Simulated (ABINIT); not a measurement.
Be3N2 (P6_3/mmc), treated twice.

```xyz
10
Lattice="2.8417 0.0000 0.0000 -1.4208 2.4610 0.0000 0.0000 0.0000 9.7468" Properties=species:S:1:pos:R:3 pbc="T T T"
Be    0.0000    1.6406    0.7650
Be    1.4208    0.8203    5.6384
Be    1.4208    0.8203    8.9819
Be    0.0000    1.6406    4.1084
Be    0.0000    0.0000    2.4367
Be    0.0000    0.0000    7.3101
N     0.0000    0.0000    0.0000
N     0.0000    0.0000    4.8734
N     0.0000    1.6406    2.4367
N     1.4208    0.8203    7.3101
```

The cell and positions are those that the Materials Project relaxed with its own functionals (PBE, PBE+U or r2SCAN), kept fixed.

The first (ABINIT, G0W0 on LDA, norm-conserving files, 3×3×1 mesh, 167 bands, screening to 130.6 eV, Godby-Needs plasmon pole) moved the gap on the mesh from 4.61 eV to 6.25 eV.

Q: What gap does the second give (ABINIT, G0W0 on LDA, norm-conserving files, 3×3×1 mesh, 167 bands, screening to 130.6 eV, contour deformation)?

6.27 eV, that is +0.02 eV from the first. These two treatments agree here; that need not hold for other pole counts or grids.

A denser mesh or path gives a starting gap of 3.29 eV: the GW mesh misses a band edge, so its gaps are not the fundamental one.

The 3×3×1 mesh is coarse for this cell, which bears on the long-range parts of exchange and screening.

Measured cost of this study's runs, whether or not they are used above (ABINIT, LDA, Be3N2, 10 atoms, cutoff 38 Ha), all on 8 MPI ranks of Arm Neoverse V2, shared host:

| run | k-mesh | bands | screening cutoff | frequencies | wall time |
| --- | --- | --- | --- | --- | --- |
| SCF | 9×9×2 | – | – | – | 19 s |
| states at fixed density | 3×3×1 | 175 | – | – | 44 s |
| screening | 3×3×1 | 167 | 4.8 Ha | plasmon pole | 9.4 s |
| G0W0 self-energy | 3×3×1 | 167 | 4.8 Ha | plasmon pole | 15 s |
| screening | 3×3×1 | 167 | 4.8 Ha | – | 11 s |
| G0W0 self-energy | 3×3×1 | 167 | 4.8 Ha | contour deformation | 12 s |

Each time is that of one step. Some steps read the files of earlier runs, which need not all be listed here.

[Paths, hosts, dates, memory and timing lines, banners, echoed tables and standing remarks are left out of the program output.]

[Logs are printed without paths, hosts, clocks, repeated set-up lines and the standing remarks that a program may print on its own settings, such as how far it seeks lower states.]

[Runs of the session that timed out or met a known fault of the program may be left out.]

[Hosts, paths, dates, database ids (printed as entryN), source tags and the programs' standing remarks are cut or masked in the printed files.]

[G0W0 gaps are taken among the corrected bands and points alone; a level outside them can change the order at an edge.]

[Where the unnamed code stands beside ABINIT at settings called matched, ABINIT's density can come from a denser mesh and the files from another edition; pairs whose starting gaps differed by over 0.03 eV were left out, so agreement reads better than it is.]
